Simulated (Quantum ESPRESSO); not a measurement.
```
Wannier-interpolated electron–phonon scattering in Au (Fm-3m)
1.0
     0.00000    2.04002    2.04002
     2.04002    0.00000    2.04002
     2.04002    2.04002    0.00000
Au
1
Direct
  0.00000 0.00000 0.00000
# method: DFT PBEsol, scalar-relativistic, plane waves, PseudoDojo 0.4.1 norm-conserving pseudopotentials
# program: Quantum ESPRESSO 7.5
# settings of one run: cutoff 1034 eV, cold occupations, smearing width 0.2721 eV, n Wannier 9, projections Au: s;p;d, frozen window top 2.5 eV over the Fermi level, coarse k mesh 8×8×8, 4×4×4 q-mesh, 12×12×12 k-mesh, fine q mesh 24×24×24, fine mesh 48×48×48, delta width 0 eV; 0 is adaptive, window 0.32 eV, temperatures (150, 200, 273, 300, 400, 500) K
# cost: 18 runs, 61 min in all on 8 MPI ranks of Arm Neoverse V2, shared host (the runs of this entry)
# notes: The last refinement of the mesh moved the resistivity by 12 %, so it is not converged, and no rank of the meshes against a measured value means much. N(E_F) runs from 0.087 to 0.14 states/eV a spin over these sums; λ is quoted for fine k 40×40×40, q 20×20×20, width 0.1 eV, and it is not converged. Between 150 and 500 K the resistivity rises by a factor of 3.94, against 3.33 for a straight line through the origin. Spin–orbit coupling is left out, though Au is heavy. The q mesh of ph.x (4×4×4), the k mesh and smearing of the ground state (12×12×12) and EPW’s coarse k mesh (8×8×8) were not varied. Only scattering by harmonic phonons counts; impurities, grain boundaries and thermal expansion are left out, and μ* is typed.
# Wannier functions, band error: 9 functions; 9 meV r.m.s.
# coupling constant λ, fine k 40×40×40, q 20×20×20, width 0.1 eV, window 0.41 eV: 0.183
# ħω_log: 9.09 meV
# Tc at μ* = 0.13, Allen–Dynes: under 1 mK
# resistivity at 300 K, 24×24×24: 1.60 μΩ cm
# resistivity at 300 K, 32×32×32: 2.68 μΩ cm
# resistivity at 300 K, 40×40×40: 2.34 μΩ cm
# resistivity at 300 K, 48×48×48: 2.06 μΩ cm
```

[The logs of pw.x and epw.x are selected lines.]

[Logs are printed without paths, hosts, clocks, repeated set-up lines and the standing remarks that a program may print on its own settings, such as how far it seeks lower states.]

[Hosts, paths, dates, database ids (printed as entryN), source tags and the programs' standing remarks are cut or masked in the printed files.]
